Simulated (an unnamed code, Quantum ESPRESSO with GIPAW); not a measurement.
# 13C and 137Ba NMR of BaC2, calculated

Aim: the magnetic shielding of every site in BaC2.

Program: Quantum ESPRESSO with GIPAW 8.0dev (patched build). Level of theory: DFT, PBE, plane-wave PAW (pslibrary 1.0.0 recipes), scalar-relativistic, GIPAW; a patched development version of the program. Results are calculated unless marked as measured.

### 1. The starting structure

It takes space group C2/c (No. 15, monoclinic). The conventional cell has a = 7.661 Å, b = 4.777 Å, c = 8.341 Å, α = 90.00°, β = 110.21°, γ = 90.00°. Nearest to Ba lie 8 C at 2.98 to 3.24 Å. C has 1 C at 1.26 Å and 4 Ba at 2.98 to 3.24 Å nearest. Farther neighbours are not listed.

Coordinates:

```cif
data_structure
_symmetry_space_group_name_H-M 'C2/c'
_symmetry_Int_Tables_number 15
_cell_length_a 7.6609
_cell_length_b 4.7773
_cell_length_c 8.3407
_cell_angle_alpha 90.000
_cell_angle_beta 110.207
_cell_angle_gamma 90.000
_cell_volume 286.47
loop_
_atom_site_label
_atom_site_type_symbol
_atom_site_symmetry_multiplicity
_atom_site_Wyckoff_symbol
_atom_site_fract_x
_atom_site_fract_y
_atom_site_fract_z
_atom_site_occupancy
Ba1 Ba 4 e 0.00000 0.81021 0.75000 1
C1 C 8 f 0.26038 0.84635 0.55447 1
```

The cell is a computed entry of the Materials Project; it need not be the form that is stable at ambient conditions.

### 2. The SCF step

The shielding is a linear response of the occupied states, which this run provides. It is converged far beyond what an energy needs, since the response uses the wavefunctions themselves. No empty states are asked for: the response is solved without them. The mesh has a spacing of 0.32 Å⁻¹ at most. The PAW files were made with ld1.x from the pslibrary 1.0.0 recipes, with GIPAW reconstruction switched on.

Input file scf.in:

```
&control
  calculation = 'scf'
  prefix = 'x'
  outdir = './tmp/'
  pseudo_dir = './'
/
&system
  ibrav = 0
  nat = 6
  ntyp = 2
  ecutwfc = 55
  ecutrho = 330
  nbnd = 18
/
&electrons
  conv_thr = 1.0d-10
  mixing_beta = 0.7
  electron_maxstep = 100
/
ATOMIC_SPECIES
  Ba 137.327 Ba.pbe-spn-kjpaw_psl.1.0.0-gipaw.UPF
  C 12.011 C.pbe-n-kjpaw_psl.1.0.0-gipaw.UPF
CELL_PARAMETERS angstrom
  3.83047000 -2.38862700 0.00000000
  3.83047000 2.38862700 0.00000000
  -2.88092900 0.00000000 7.82739300
ATOMIC_POSITIONS crystal
  Ba 0.18979000 0.81021000 0.25000000
  Ba 0.81021000 0.18979000 0.75000000
  C 0.41402800 0.10672200 0.05447300
  C 0.89327800 0.58597200 0.44552700
  C 0.10672200 0.41402800 0.55447300
  C 0.58597200 0.89327800 0.94552700
K_POINTS automatic
  5 5 3 0 0 0
```

On the command line:

```sh
> mpirun -np 2 pw.x -nk 2 -in scf.in > scf.out
```

The log of the run:

```text
[...]
as large as its charge; the limit is 4.5
     Functions over the limit replaced by smooth ones with the moment of the charge, as mend_augmentation asks: 4
     This moves results (see INPUT_PW). Waves and levels in the save fit builds from 8.0dev_s219 on
     using ibrav=0 with symmetry is DISCOURAGED, use correct ibrav instead

     bravais-lattice index     =            0
     lattice parameter (alat)  =       8.5306  a.u.
     unit-cell volume          =     966.5941 (a.u.)^3
     number of atoms/cell      =            6
     number of atomic types    =            2
     number of electrons       =        36.00
     number of Kohn-Sham states=           18
     kinetic-energy cutoff     =      55.0000  Ry
     charge density cutoff     =     330.0000  Ry
     scf convergence threshold =      1.0E-10
     mixing beta               =       0.7000
     number of iterations used =            8  plain     mixing
     Exchange-correlation= SLA-PW-PBX-PBC
                           (   1   4   3   4   0   0   0)
[...]
Ba               10.00   137.32700     Ba( 1.00)
     C                 4.00    12.01100     C ( 1.00)

      4 Sym. Ops., with inversion, found ( 2 have fractional translation)
[...]
number of k points=    24
[...]
Dense  grid:    97835 G-vectors     FFT dimensions: (  50,  50,  96)

     Smooth grid:    53273 G-vectors     FFT dimensions: (  45,  45,  80)

     Check: negative core charge=   -0.000006

     Initial potential from superposition of free atoms

     starting charge      35.9658, renormalised to      36.0000
     Starting wfcs are   26 randomized atomic wfcs

     Self-consistent Calculation

     iteration #  1     ecut=    55.00 Ry     beta= 0.70
     Davidson diagonalization with overlap
     ethr =  1.00E-02,  avg # of iterations =  2.0

     total energy              =    -945.56386481 Ry
     estimated scf accuracy    <       1.36362109 Ry

     iteration #  2     ecut=    55.00 Ry     beta= 0.70
     Davidson diagonalization with overlap
     ethr =  3.79E-03,  avg # of iterations =  3.7

     total energy              =    -945.92206127 Ry
     estimated scf accuracy    <       0.76025689 Ry

     iteration #  3     ecut=    55.00 Ry     beta= 0.70
     Davidson diagonalization with overlap
     ethr =  2.11E-03,  avg # of iterations =  2.2

     total energy              =    -946.07888554 Ry
     estimated scf accuracy    <       0.00613243 Ry

[...]
total energy              =    -946.09071031 Ry
[...]
iteration # 12     ecut=    55.00 Ry     beta= 0.70
     Davidson diagonalization with overlap
     ethr =  7.01E-11,  avg # of iterations =  2.0

     total energy              =    -946.09071031 Ry
     estimated scf accuracy    <          6.4E-09 Ry

     iteration # 13     ecut=    55.00 Ry     beta= 0.70
     Davidson diagonalization with overlap
     ethr =  1.78E-11,  avg # of iterations =  3.8

     End of self-consistent calculation
     [one-electron energies left out]

!    total energy              =    -946.09071031 Ry
     total all-electron energy =    -32847.333036 Ry
     estimated scf accuracy    <          6.4E-11 Ry

     The total energy is the sum of the following terms:
     one-electron contribution =     -21.22762298 Ry
     hartree contribution      =      26.85462470 Ry
     xc contribution           =     -58.60595074 Ry
     ewald contribution        =    -118.50133722 Ry
     one-center paw contrib.   =    -774.61042407 Ry

     convergence has been achieved in  13 iterations
[...]
JOB DONE.
```

The job ended after 51 s (2 MPI ranks of Arm Neoverse V2, shared host; peak memory 0.6 GiB; 1.7 min of CPU time).

It converged in 13 cycles to an estimated accuracy of 6e-11 Ry, on 24 irreducible k-points.

### 3. Shieldings

A uniform field breaks periodicity, so gipaw.x applies it as a wave of small q and takes the limit. It solves for the first-order states, builds the induced current and gets the field at each nucleus by Biot–Savart; the PAW spheres add what the smooth waves miss near the nuclei. pawproj makes the reconstruction use the PAW data sets' own projectors.

Input file nmr.in:

```
&inputgipaw
  job = 'nmr'
  prefix = 'x'
  tmp_dir = './tmp/'
  restart_mode = 'from_scratch'
  verbosity = 'low'
  q_gipaw = 0.01
  spline_ps = .true.
  conv_threshold = 1.0d-14
  use_nmr_macroscopic_shape = .true.
  pawproj(1) = .true.
  pawproj(2) = .true.
/
```

On the command line:

```sh
> mpirun -np 2 gipaw.x -nk 2 -in nmr.in > nmr.out
```

The log of the run:

```text
[banner, memory and clock lines left out]
[a note of our patched build left out]

     Parallelizing q-star over 1 images

     IMPORTANT: XC functional enforced from input :
     Exchange-correlation= PBE
                           (   1   4   3   4   0   0   0)
     Any further DFT definition will be discarded
     Please, verify this is what you really want

     In Ba.pbe-spn-kjpaw_psl.1.0.0-gipaw.UPF the largest augmentation function (projectors 4 and 5, L = 2) is 15.9 times
     as large as its charge; the limit is 4.5
     Functions over the limit replaced by smooth ones with the moment of the charge, as in the saved run: 4

     Check: negative core charge=   -0.000006
[...]
projs nearly linearly dependent: l=0  n1,n2= 1, 2  s=  0.99046270
[...]
alpha_pv=     51.6048 eV

     spline_ps is .false., expect some extrapolation errors

     q-space interpolation up to    66.00 Rydberg

     GIPAW job: nmr
     NMR macroscopic correction: yes
             0.6667          0.0000          0.0000
             0.0000          0.6667          0.0000
             0.0000          0.0000          0.6667
[...]
Computing the magnetic susceptibility     isolve=0    ethr=  0.1000E-13
     Starting from scratch
     k-point #    1 of    12      pool #  1    cpu time:       1.8
[...]
End of magnetic susceptibility calculation

     f-sum rule (1st term):
           -41.5236         -0.0000         -0.0051
            -0.0000        -41.5001         -0.0000
            -0.0054          0.0000        -41.5017

     f-sum rule (2nd term):
             0.4972         -0.0000          0.0051
            -0.0000          0.4746         -0.0000
             0.0055         -0.0000          0.4762

     f-sum rule (should be   -41.0263):
           -41.0265         -0.0000         -0.0000
            -0.0000        -41.0256         -0.0000
             0.0001          0.0000        -41.0255

[... susceptibilities left out ...]
     Contributions to the NMR chemical shifts: -------------------------------

     Macroscopic shape contribution in ppm:                    5.60
             4.4732         -0.0000          0.2216
             0.0000          6.2292          0.0000
             0.2871         -0.0000          6.1093

     Core contribution in ppm:

     Atom  1  Ba  pos: (  0.688989  0.328286  0.433487)  core sigma:        6129.78
     Atom  2  Ba  pos: (  0.369893 -0.328286  1.300461)  core sigma:        6129.78
     Atom  3  C   pos: (  0.407111 -0.162607  0.094453)  core sigma:         200.51
     Atom  4  C   pos: (  0.970867 -0.162607  0.772520)  core sigma:         200.51
     Atom  5  C   pos: (  0.088015  0.162607  0.961427)  core sigma:         200.51
     Atom  6  C   pos: (  0.651771  0.162607  1.639494)  core sigma:         200.51

     Bare contribution in ppm:

     Atom  1  Ba  pos: (  0.688989  0.328286  0.433487)  bare sigma:          88.87
[...]
Atom  2  Ba  pos: (  0.369893 -0.328286  1.300461)  bare sigma:          88.87
[...]
Atom  3  C   pos: (  0.407111 -0.162607  0.094453)  bare sigma:        -106.10
[...]
Atom  4  C   pos: (  0.970867 -0.162607  0.772520)  bare sigma:        -106.10
[...]
Atom  5  C   pos: (  0.088015  0.162607  0.961427)  bare sigma:        -106.10
[...]
Atom  6  C   pos: (  0.651771  0.162607  1.639494)  bare sigma:        -106.10
[...]
Diamagnetic contribution in ppm:

     Atom  1  Ba  pos: (  0.688989  0.328286  0.433487)  dia sigma:         -38.76
[...]
Atom  2  Ba  pos: (  0.369893 -0.328286  1.300461)  dia sigma:         -38.76
[...]
Atom  3  C   pos: (  0.407111 -0.162607  0.094453)  dia sigma:           4.33
[...]
Atom  4  C   pos: (  0.970867 -0.162607  0.772520)  dia sigma:           4.33
[...]
Atom  5  C   pos: (  0.088015  0.162607  0.961427)  dia sigma:           4.33
[...]
Atom  6  C   pos: (  0.651771  0.162607  1.639494)  dia sigma:           4.33
[...]
Paramagnetic contribution in ppm:

     Atom  1  Ba  pos: (  0.688989  0.328286  0.433487)  para sigma:       -4090.24
[...]
Atom  2  Ba  pos: (  0.369893 -0.328286  1.300461)  para sigma:       -4090.24
[...]
Atom  3  C   pos: (  0.407111 -0.162607  0.094453)  para sigma:        -136.25
[...]
Atom  4  C   pos: (  0.970867 -0.162607  0.772520)  para sigma:        -136.25
[...]
Atom  5  C   pos: (  0.088015  0.162607  0.961427)  para sigma:        -136.25
[...]
Atom  6  C   pos: (  0.651771  0.162607  1.639494)  para sigma:        -136.25
[...]
Paramagnetic US occ-occ contribution in ppm:

     Atom  1  Ba  pos: (  0.688989  0.328286  0.433487)  para_oo sigma:          -0.64
[...]
Atom  2  Ba  pos: (  0.369893 -0.328286  1.300461)  para_oo sigma:          -0.64
[...]
Atom  3  C   pos: (  0.407111 -0.162607  0.094453)  para_oo sigma:          -0.45
[...]
Atom  4  C   pos: (  0.970867 -0.162607  0.772520)  para_oo sigma:          -0.45
[...]
Atom  5  C   pos: (  0.088015  0.162607  0.961427)  para_oo sigma:          -0.45
[...]
Atom  6  C   pos: (  0.651771  0.162607  1.639494)  para_oo sigma:          -0.45
[...]
Paramagnetic US L_R Q_R contribution in ppm:

     Atom  1  Ba  pos: (  0.688989  0.328286  0.433487)  para_lq sigma:        2459.58
[...]
Atom  2  Ba  pos: (  0.369893 -0.328286  1.300461)  para_lq sigma:        2459.58
[...]
Atom  3  C   pos: (  0.407111 -0.162607  0.094453)  para_lq sigma:         -21.22
[...]
Atom  4  C   pos: (  0.970867 -0.162607  0.772520)  para_lq sigma:         -21.22
[...]
Atom  5  C   pos: (  0.088015  0.162607  0.961427)  para_lq sigma:         -21.22
[...]
Atom  6  C   pos: (  0.651771  0.162607  1.639494)  para_lq sigma:         -21.22
[...]
Total NMR chemical shifts in ppm: ---------------------------------------
     (adopting the Simpson convention for anisotropy and asymmetry)-----------

     Atom  1  Ba  pos: (  0.688989  0.328286  0.433487)  Total sigma:        4554.20
          4470.0349          0.0000         36.0589
             0.0000       4574.1269          0.0000
            43.6534         -0.0000       4618.4499

     Ba      1    anisotropy:   -141.29    eta:    0.5770
[...]
Atom  2  Ba  pos: (  0.369893 -0.328286  1.300461)  Total sigma:        4554.20
[... its tensor is left out ...]
     Atom  3  C   pos: (  0.407111 -0.162607  0.094453)  Total sigma:         -53.57
          -179.8165        -44.3352        -19.1427
           -43.4359         21.5476        159.3191
           -21.6443        162.4875         -2.4318

     C       3    anisotropy:    345.64    eta:    0.1954
[...]
Atom  4  C   pos: (  0.970867 -0.162607  0.772520)  Total sigma:         -53.57
[... its tensor is left out ...]
     Atom  5  C   pos: (  0.088015  0.162607  0.961427)  Total sigma:         -53.57
[... its tensor is left out ...]
     Atom  6  C   pos: (  0.651771  0.162607  1.639494)  Total sigma:         -53.57
[... its tensor is left out ...]
```

Run time: 12 min. Hardware: 2 MPI ranks; peak memory 0.47 GiB; 24 min of CPU time.

The f-sum rule is met to 8.0e-4 of 41.0 (0.002 %). Converged shieldings require that this miss be small, but a small miss does not prove them. This build smooths some augmentation functions of the files as it reads them, which, it says, moves results; by how much was not measured here.

From the symmetric part of each tensor, with principal values σ11 ≤ σ22 ≤ σ33: σ_iso is their mean, the span is σ33 − σ11 and the skew 3(σ_iso − σ22)/span. (gipaw.x prints an anisotropy in another convention.)

```tsv
site	atom no.	atoms in cell	σ_iso (ppm)	span (ppm)	skew
Ba	1	2	4549	167	-0.35
C	3	4	-59.2	366.7	0.76
```

The printed totals hold a macroscopic shape term of 5.6 ppm, which is taken off the shieldings here and below (some reference lines add a sphere's term back, as they say). It is the term of a spherical sample, from the valence susceptibility, a rough estimate, since the susceptibility converges slowly and lacks part of the PAW terms. Differences within the crystal don't depend on it, but shieldings of different compounds can't be compared to better than a few ppm without it.

In this run the largest span is that of C (site symmetry 1), with principal values -195.9, -152.3 and 170.8 ppm. On C the most shielded direction lies along its short bond to C: a field along the bond can't mix the bonding orbital with those across it, so the paramagnetic term is smallest there.

How the isotropic values are made up (ppm). The core part is that of the free atom's core; bare is the current of the smooth valence states; the last two are what the PAW spheres add to the diamagnetic and the paramagnetic current:

```tsv
site	core	bare	reconstruction, dia	reconstruction, para
Ba	6129.8	88.9	-38.8	-1631.3
C	200.5	-106.1	4.3	-157.9
```

137Ba also has a quadrupolar coupling here. It is not given: on PAW files the efg job of this gipaw.x leaves out the augmentation charge of neighbouring atoms and can miss by tens of per cent.

### 4. Sites, surroundings and shifts

Covalently bonded atoms count as neighbours within 1.18 times the sum of their radii. Otherwise a cation's neighbours lie within 1.2 times its shortest bond (1.3 for large cations, each anion's radius taken off where they differ), and an anion's are the cations that count it.

```tsv
site	atom no.	atoms in cell	surroundings	bonds (Å)	σ_iso (ppm)
Ba	1	2	BaC10	2.98 to 3.69	4549
C	3	4	1 C neighbour	1.264	-59.2
```

Simulated spectrum: 13C static powder, 18.8 T (201.3 MHz), lines broadened by 7.3 ppm; the axis counts ppm from the isotropic position of C, as −Δσ; rigid lattice, with dipolar and J couplings left out.

offset (ppm), intensity and a bar:
```
      181       0.00 
      167       0.00 
      153       0.01 
      138       0.17 #####
      125       0.55 ################
      111       0.65 ###################
       97       0.91 ###########################
       93       1.00 ##############################
       84       0.73 ######################
       70       0.56 #################
       56       0.47 ##############
       43       0.42 #############
       29       0.38 ###########
       15       0.35 ###########
        1       0.33 ##########
      -12       0.31 #########
      -27       0.30 #########
      -41       0.28 ########
      -54       0.27 ########
      -68       0.26 ########
      -82       0.25 ########
      -95       0.24 #######
     -109       0.24 #######
     -123       0.23 #######
     -137       0.22 #######
     -150       0.22 ######
     -164       0.21 ######
     -178       0.20 ######
     -191       0.20 ######
     -206       0.19 ######
     -220       0.19 ######
     -233       0.04 #
     -247       0.00 
     -261       0.00 
     -274       0.00
```

Most prominent maxima (ppm: height): 93: 1.00.

### 5. Cost against result

Each row names what was changed: another q tests the long-wave limit.

Changes of σ_iso (ppm) against the run above (PBE, cutoffs 55 and 330 Ry, mesh 5×5×3, 26 min). Times are CPU times of pw.x and gipaw.x together, on 2 MPI ranks of Arm Neoverse V2, shared host; on a shared host they are rough.

```tsv
run	CPU time	f-sum miss	Ba	C
q_gipaw 0.003	25 min	9.0e-4	-0.2	-0.0
```

### 6. Outcome

| Item | Value |
| --- | --- |
| 13C shielding without shape term | -59.2 ppm |
| 137Ba shielding without shape term | 4549 ppm |

What this shows: 13C has one site (1 C neighbour), with isotropic shielding -59.2 ppm (shape term left out). A shift needs a reference, δ = σ_ref − σ, fixed on measured compounds; for 13C of this kind at this level too few were at hand, or they scattered too widely about a line, so none is given. A finer mesh and a higher cutoff were not carried through on these files. Spin-orbit coupling is missing, which matters for Ba. The scalar-relativistic files are used with non-relativistic response operators, which weighs most on the heavy atoms' own shieldings. This build of gipaw.x prints that it is not audited and that its numbers are no references by themselves. It also reports spline_ps as false although the input sets it; why was not traced.

[Banner, clock, file and message-heading lines were taken out of the pw.x and gipaw.x logs.]

[Logs are printed without paths, hosts, clocks, repeated set-up lines and the standing remarks that a program may print on its own settings, such as how far it seeks lower states.]

[Hosts, paths, dates, database ids (printed as entryN), source tags and the programs' standing remarks are cut or masked in the printed files.]

[Where no reference line passes its bar on scatter, no shift is given, so a measured shift of this compound may stand uncompared.]
